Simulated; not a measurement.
## TiO2 (I4_1/amd): Ti_i (4-fold void), q = 0

How does the lattice of TiO2 (I4_1/amd) respond to Ti_i (4-fold void) at charge 0, and which states lie at the filling edge? The model is a cell of 96 host atoms with 1 Ti put in.

Method: plane-wave PAW DFT, r2SCAN; relaxation and single points of a defect supercell.

## Step 1: Starting point

The cell holds 97 atoms: 33 Ti and 64 O. Cell: a = 10.684 Å, b = 10.684 Å, c = 9.593 Å, α = 90.0°, β = 90.0°, γ = 90.0°. It derives from TiO2 (space group I4_1/amd). Nearest the centre at fractional (0.525, 0.475, 0.410): Ti97 at 0.00 Å, O85 at 1.98 Å, O66 at 1.98 Å, O81 at 1.98 Å, O12 at 1.98 Å, Ti77 at 2.46 Å, Ti8 at 2.46 Å, Ti75 at 2.57 Å.

Screening for the image-charge correction: ε∞ = (6.86, 6.86, 6.30), ε0 = (65.68, 65.68, 30.22), computed on the host (DFPT, PBEsol, on the r2SCAN cell), and a cell off the functional's own equilibrium shifts the ionic part.

The cell's shortest repeat is 9.6 Å.

The total moment is held at 2 μB.

## Step 2: Relaxing the atoms, r2SCAN

Each atom starts 0.05 Å or so off its site in a random direction: a symmetric start keeps its symmetry, and would miss off-centre moves and Jahn–Teller distortions. Forces are taken at one point at (¼, ¼, ¼). The moment is locked at 2 μB to get this spin state; other moments, where tried, are runs of their own.

Contents of q0_M2.relax/input.yaml:

```yaml
crystal:
  lattice:
    - [3.77722781, 3.77722781, 0.0]
    - [-3.77722781, 3.77722781, 0.0]
    - [0.0, 0.0, 9.59309384]
  atoms:
    - { symbol: Ti, position: [0.0, 0.0, 0.0] }
    - { symbol: Ti, position: [0.0, 0.5, 0.5] }
    - { symbol: Ti, position: [0.5, 0.0, 0.5] }
    - { symbol: Ti, position: [0.5, 0.5, 0.0] }
    - { symbol: Ti, position: [0.25, 0.25, 0.25] }
    - { symbol: Ti, position: [0.25, 0.75, 0.75] }
    - { symbol: Ti, position: [0.75, 0.25, 0.75] }
    - { symbol: Ti, position: [0.75, 0.75, 0.25] }
    - { symbol: O, position: [0.25, 0.25, 0.45716038] }
    - { symbol: O, position: [0.25, 0.75, 0.95716038] }
    - { symbol: O, position: [0.75, 0.25, 0.95716038] }
    - { symbol: O, position: [0.75, 0.75, 0.45716038] }
    - { symbol: O, position: [0.0, 0.0, 0.20716038] }
    - { symbol: O, position: [0.0, 0.5, 0.70716038] }
    - { symbol: O, position: [0.5, 0.0, 0.70716038] }
    - { symbol: O, position: [0.5, 0.5, 0.20716038] }
    - { symbol: O, position: [0.25, 0.25, 0.04283962] }
    - { symbol: O, position: [0.25, 0.75, 0.54283962] }
    - { symbol: O, position: [0.75, 0.25, 0.54283962] }
    - { symbol: O, position: [0.75, 0.75, 0.04283962] }
    - { symbol: O, position: [0.0, 0.0, 0.79283962] }
    - { symbol: O, position: [0.0, 0.5, 0.29283962] }
    - { symbol: O, position: [0.5, 0.0, 0.29283962] }
    - { symbol: O, position: [0.5, 0.5, 0.79283962] }
  supercell: [2, 2, 1]
  defects:
    - { interstitial: { symbol: Ti, position: [0.525047, 0.474953, 0.409533] } }
basis:
  ecutwfc: 500
  xc_grid: 2
hamiltonian:
  xc: r2scan
  pseudopotentials: { kind: paw, paw: { folder: soft_1 } }
kpoints:
  mp_grid: { grid: [1, 1, 1], shift: [0.25, 0.25, 0.25] }
magnetization:
  spin_polarized: true
  initial_magnetization: 2
  spin_locking: { lock_magnetization: hard }
scf:
  occupations: { method: fixed }
  max_iter: 80
output:
  forces: true
  charged_corrections: { epsilon: [6.86, 6.86, 6.3], static_epsilon: [65.68, 65.68, 30.22] }
relax:
  f_tol: 0.02
  max_steps: 80
  random_displacement: { amplitude: 0.05, seed: 8094 }
checkpoint:
  write: "../q0_M2.relax.run"
  compress: false
  write_wavefunctions: true
  write_every: 100000
```

The run is started by

```bash
$ dft run input.yaml --threads 32 --pin off --max-ram 56524MiB --backend cuda --events-out ev --progress --plain --runs-dir out --max-vram 78GiB
```

Output:

```text
[... repeated set-up lines and file paths are left out, and long positions are rounded to six places ...]
Warning: This run holds its total moment fixed (magnetization.spin_locking.lock_magnetization: hard) and mixes its density by anderson or broyden (scf.mixing.algorithm, typed or taken by auto). Slabs  [...]
Engine: dft, aarch64-unknown-linux-gnu
[...]
Pseudopotential: Ti, paw, valence charge 12, recommended cutoff 500 eV (meta_gga), soft_1/Ti.paw
Pseudopotential: O, paw, valence charge 6, recommended cutoff 500 eV (meta_gga), soft_1/O.paw
Functional definition: r2SCAN
[...]
Crystal: 97 atoms, lattice volume = 1094.952 Å³
Basis set: ecut = 500 eV, 27819 PW (Γ), exchange–correlation on 160×160×144 points (8 copies of the dense FFT grid, shifted against one another)
[...]
SCF iter   2: F=—  HF=-119185.250732 eV  |F-HF|=—  |Δ(HF+E_count)|=    8.91e0  Δρ=3.67e-2 (↑3.67e-2 ↓2.84e-2)  dr2=5.20e1  dr2_τ=1.56e0  dr2_m=9.14e-1  M=2.000 μB ∫|m|=2.358 μB  β_m=1.20  ethr=3.10e-3 [...]
[...]
SCF iter  21: F=-119182.842384 eV  HF=-119182.842384 eV  |F-HF|=4.20e-7  |Δ(HF+E_count)|=   2.01e-6  Δρ=6.88e-6 (↑6.88e-6 ↓5.40e-6)  dr2=8.29e-7  dr2_τ=1.29e-8  dr2_m=2.85e-8  M=2.000 μB ∫|m|=2.276 μB [...]
SCF 1 converged in 21 iterations: F = -119182.842384 eV  dr2 = 8.29e-7
[...]
relax step   1: F+E_penalty+E_count = -119182.84238450 eV  Δ(F+E_penalty+E_count) = +0.000e0 eV  max|allowed force component| = 3.734e0 eV/Å  Δτ_max = 0.0000 Å  (21 SCF iters, dr2 threshold 1.00e-5 eV [...]
[... the SCF cycles and remarks between the steps are left out from here to the last step ...]
relax step   9: F+E_penalty+E_count = -119188.23446646 eV  Δ(F+E_penalty+E_count) = -2.436e-4 eV  max|allowed force component| = 2.077e-2 eV/Å  Δτ_max = 0.0064 Å  (9 SCF iters, accepted)
[...]
relax step  10: F+E_penalty+E_count = -119188.23459333 eV  Δ(F+E_penalty+E_count) = -1.269e-4 eV  max|allowed force component| = 1.325e-2 eV/Å  Δτ_max = 0.0037 Å  (8 SCF iters, accepted)
[...]
SCF converged after 2 iterations
[...]
```

Wall time 17 s (1 × NVIDIA GB200 with 32 threads of Arm Neoverse V2, shared host); peak memory 3.1 GiB; 60 s of CPU time.

Relaxation path:

| step | energy less that of the first step (eV) | largest force component (eV/Å) |
| --- | --- | --- |
| 1 | 0.0000 | 3.7344 |
| 2 | -3.3908 | 2.2264 |
| 3 | -4.8221 | 0.6940 |
| 4 | -5.1250 | 0.7214 |
| 5 | -5.2919 | 0.9051 |
| 6 | -5.3696 | 0.2816 |
| 7 | -5.3897 | 0.0857 |
| 8 | -5.3918 | 0.0287 |
| 9 | -5.3921 | 0.0208 |
| 10 | -5.3922 | 0.0132 |

The atoms that moved most (Å, from the sites as typed, ahead of the random displacement, the mean shift of all atoms taken out):

| atom | dx | dy | dz | length |
| --- | --- | --- | --- | --- |
| Ti97 | -0.376 | 0.001 | 0.306 | 0.485 |
| O85 | 0.003 | 0.000 | 0.307 | 0.307 |
| O43 | 0.171 | 0.000 | -0.104 | 0.200 |
| O66 | -0.164 | 0.000 | -0.105 | 0.195 |
| Ti50 | 0.091 | -0.124 | 0.007 | 0.154 |
| Ti27 | -0.084 | -0.125 | 0.008 | 0.151 |
| Ti75 | 0.089 | 0.119 | 0.005 | 0.149 |
| Ti74 | -0.082 | 0.120 | 0.006 | 0.146 |

The largest force component ends at 0.0132 eV/Å, within the tolerance of 0.02 eV/Å. The energy fell by 5.39 eV, counted from the randomly displaced start.

Neighbours of Ti97 at the end:

| atom | distance (Å) |
| --- | --- |
| O43 | 1.927 |
| O66 | 1.928 |
| O85 | 1.941 |
| O12 | 1.996 |
| O81 | 1.997 |
| Ti8 | 2.744 |
| Ti77 | 2.746 |
| Ti74 | 2.871 |
| Ti75 | 2.872 |
| Ti27 | 2.878 |
| Ti50 | 2.879 |

## Step 3: Single point

Defect states can disperse in a cell of this size, so the energy is taken again at a 2×2×2 shifted mesh, on the relaxed structure. This run also reports how far each state near the gap is spread, and the spin density at the nuclei.

The sampling is now a 2×2×2 shifted mesh.

Contents of q0_M2.point/input.yaml:

```yaml
crystal:
  checkpoint: "../q0_M2.relax.run"
  host: checkpoint
basis:
  ecutwfc: 500
  xc_grid: 2
hamiltonian:
  xc: r2scan
  pseudopotentials: { kind: paw, paw: { folder: soft_1 } }
kpoints:
  mp_grid: { grid: [2, 2, 2], shift: [0.5, 0.5, 0.5] }
magnetization:
  spin_polarized: true
  initial_magnetization: 2
  spin_locking: { lock_magnetization: hard }
scf:
  occupations: { method: fermi_dirac, width: 0.01 }
  max_iter: 80
output:
  forces: true
  eigenvalues: true
  charged_corrections:
    epsilon: [6.86, 6.86, 6.3]
    static_epsilon: [65.68, 65.68, 30.22]
    defect_position: [0.525047, 0.474953, 0.409533]
  eigenstates: { localisation: true }
  populations: true
  efg: {}
  band_densities: [{ bands: [v1, v1] }, { bands: [c1, c1] }]
  write_density: true
  write_potential: true
  volumetric_format: npy
checkpoint:
  read: "../q0_M2.relax.run"
  write: "../q0_M2.point.run"
  compress: false
  write_wavefunctions: false
  write_every: 100000
```

Output:

```text
[...]
crystal.checkpoint: the structure is that of <dir>, a `relax` run, at its step 10: its result, under r2scan at a charge of 0 e; 97 atoms read, 0 with a starting moment; crystal.structure_sha256 for th [...]
[...]
Crystal: 97 atoms, lattice volume = 1094.952 Å³
Basis set: ecut = 500 eV, 27819 PW (Γ), exchange–correlation on 160×160×144 points (8 copies of the dense FFT grid, shifted against one another)
Bands: 488, of which v1, the nominal top of the filled ones, is band 390 counted from 1 (389 counted from 0)
[...]
k-points: 4 of 8 (time reversal used)
[...]
SCF iter   1: F=—  HF=-119188.170365 eV  |F-HF|=—  |Δ(HF+E_count)|=         —  Δρ=8.49e-4 (↑8.49e-4 ↓4.13e-4)  dr2=1.80e-2  dr2_τ=2.26e-4  dr2_m=2.41e-3  M=2.000 μB ∫|m|=2.734 μB  β_m=1.20  ethr=2.39e [...]
[...]
SCF 1 converged in 12 iterations: F = -119188.180366 eV  dr2 = 1.56e-8
[...]
SCF converged after 12 iterations
[...]
--- Löwdin populations: 97 sites ---
[...]
spilling = 0.003230 (of n_electrons = 780.000000)
--- Band densities, each state counted as filled ---
[...]
```

Wall time 14 s (1 × NVIDIA GB200 with 32 threads); peak memory 3.8 GiB.

Under r2SCAN at a 2×2×2 shifted mesh the largest force component on this structure is 0.08 eV/Å.

States next to the filling edge at the first k-point, on the run's own zero (eigenstates.tsv). The participation number counts the atoms that a state is spread over, of 97; bands count from 0.

| spin | band | energy (eV) | occupation | participation | largest share on | share |
| --- | --- | --- | --- | --- | --- | --- |
| down | 383 | 6.820 | 1.00 | 34.8 | O85 | 0.07 |
| down | 384 | 6.835 | 1.00 | 41.0 | O65 | 0.04 |
| down | 385 | 6.868 | 1.00 | 37.9 | O17 | 0.05 |
| down | 386 | 6.969 | 1.00 | 25.5 | O21 | 0.07 |
| down | 387 | 7.011 | 1.00 | 36.3 | O47 | 0.04 |
| down | 388 | 10.078 | 1.00 | 36.0 | Ti50 | 0.05 |
| down | 389 | 10.189 | 0.01 | 34.8 | Ti31 | 0.05 |
| down | 390 | 10.468 | 0.00 | 37.6 | Ti5 | 0.06 |
| down | 391 | 10.493 | 0.00 | 13.5 | Ti8 | 0.15 |
| down | 392 | 10.531 | 0.00 | 28.4 | Ti74 | 0.07 |
| down | 393 | 10.613 | 0.00 | 30.3 | Ti73 | 0.08 |
| up | 385 | 6.873 | 1.00 | 38.2 | O17 | 0.05 |
| up | 386 | 6.968 | 1.00 | 25.3 | O21 | 0.07 |
| up | 387 | 7.018 | 1.00 | 36.5 | O17 | 0.04 |
| up | 388 | 9.644 | 1.00 | 5.5 | Ti97 | 0.32 |
| up | 389 | 9.905 | 1.00 | 14.5 | Ti97 | 0.20 |
| up | 390 | 10.048 | 1.00 | 27.2 | Ti76 | 0.06 |
| up | 391 | 10.342 | 0.00 | 40.6 | Ti97 | 0.05 |
| up | 392 | 10.410 | 0.00 | 37.1 | Ti77 | 0.07 |
| up | 393 | 10.509 | 0.00 | 23.7 | Ti73 | 0.13 |
| up | 394 | 10.565 | 0.00 | 27.0 | Ti28 | 0.07 |
| up | 395 | 10.574 | 0.00 | 34.8 | Ti73 | 0.07 |

Under r2SCAN at the first k-point of a 2×2×2 shifted mesh, the highest filled state is spin down, spread over 36 of 97 atoms, and the lowest empty one, 0.11 eV above it, is spin down, spread over 35 of 97 atoms.

The largest moments in the atoms' spheres: Ti97 0.44, Ti8 0.17, Ti77 0.16, Ti73 0.06, Ti76 0.06, Ti1 0.05 μB.

Contact couplings A = (2/3) μ0 ge μB gN μN ρs / (2S h), for each element's most abundant magnetic isotope:

| atom | isotope | distance from the centre (Å) | contact spin density (e/Å³) | A (MHz) |
| --- | --- | --- | --- | --- |
| Ti97 | 47Ti | 0.48 | -0.610 | 11.4 |
| Ti8 | 47Ti | 2.57 | -0.273 | 5.1 |
| Ti77 | 47Ti | 2.58 | -0.270 | 5.1 |
| O85 | 17O | 1.68 | -0.0875 | 3.9 |
| Ti73 | 47Ti | 4.08 | -0.112 | 2.1 |
| Ti1 | 47Ti | 8.19 | -0.0834 | 1.6 |
| Ti52 | 47Ti | 5.21 | -0.0793 | 1.5 |
| Ti25 | 47Ti | 6.42 | -0.0790 | 1.5 |
| Ti49 | 47Ti | 6.42 | -0.0790 | 1.5 |
| Ti28 | 47Ti | 5.74 | -0.0790 | 1.5 |

From the caveats of place-levels on the r2SCAN run of this state at a 2×2×2 shifted mesh, each cut to its opening words:

- charge 0 (2 μB): a band-filling correction moves a carrier to the host's band edge, which changes its energy by -1.004 eV
- charge 0 (2 μB): its displacements don't fall off away from the defect: farther atoms stand 0.019 Å off the host's places
- charge 0 (2 μB): flagged: stability check not made

## Step 4: Outcome

```json
{
 "charge": "0",
 "total moment": "2.00 μB, locked in the input",
 "energy gained in the first finished relaxation of this state as set up": "5.39 eV, from the start as set up",
 "largest displacement from the places given at the start": "0.49 Å",
 "neighbours of Ti97": "O 1.93, O 1.93, O 1.94, O 2.00, O 2.00, Ti 2.74, Ti 2.75 Å",
 "highest filled state at the first k-point": "spin down, spread over 36 of 97 atoms",
 "lowest empty state at the first k-point": "0.11 eV above it, spin down, spread over 35 of 97 atoms",
 "largest moment in an atom's sphere": "0.44 μB on Ti97"
}
```

At charge 0 the cell relaxes by 5.39 eV from its start (a figure that depends in part on that start) in its first finished relaxation; after the last one (r2SCAN) atoms stand up to 0.49 Å from the places given at the start; at the first k-point the highest filled state is spread over 36 of 97 atoms and the lowest empty one lies 0.11 eV above it. place-levels (r2SCAN) holds charge 0 at 2 μB (lowest) and 0 μB (0.16 eV over the lowest), and puts (+1/0) at 2.57 eV (with band filling) (no change of the lowest state) above the valence top, with a gap of 2.54 eV. The energy fell by 5.392 eV from the randomly displaced start; against the sites as typed, Ti97 ends farthest off, by 0.49 Å, once the mean shift is taken out. Under r2SCAN at a 2×2×2 shifted mesh, the place-levels run that reads this state adds a band-filling term of -1.00 eV, which it does where it finds carriers beyond a band edge of the host. Limits: r2SCAN makes the gap too small and tends to spread out bound carriers.

[Logs are printed without paths, hosts, clocks, repeated set-up lines and the standing remarks that a program may print on its own settings, such as how far it seeks lower states.]

[Hosts, paths, dates, database ids (printed as entryN), source tags and the programs' standing remarks are cut or masked in the printed files.]

[A defect's name tells the site on which it was built; relaxed atoms can leave that site.]

[For some hosts the program warned that the k-mesh of the response run may be too coarse for force constants and the static dielectric constant; such warnings are not shown here.]
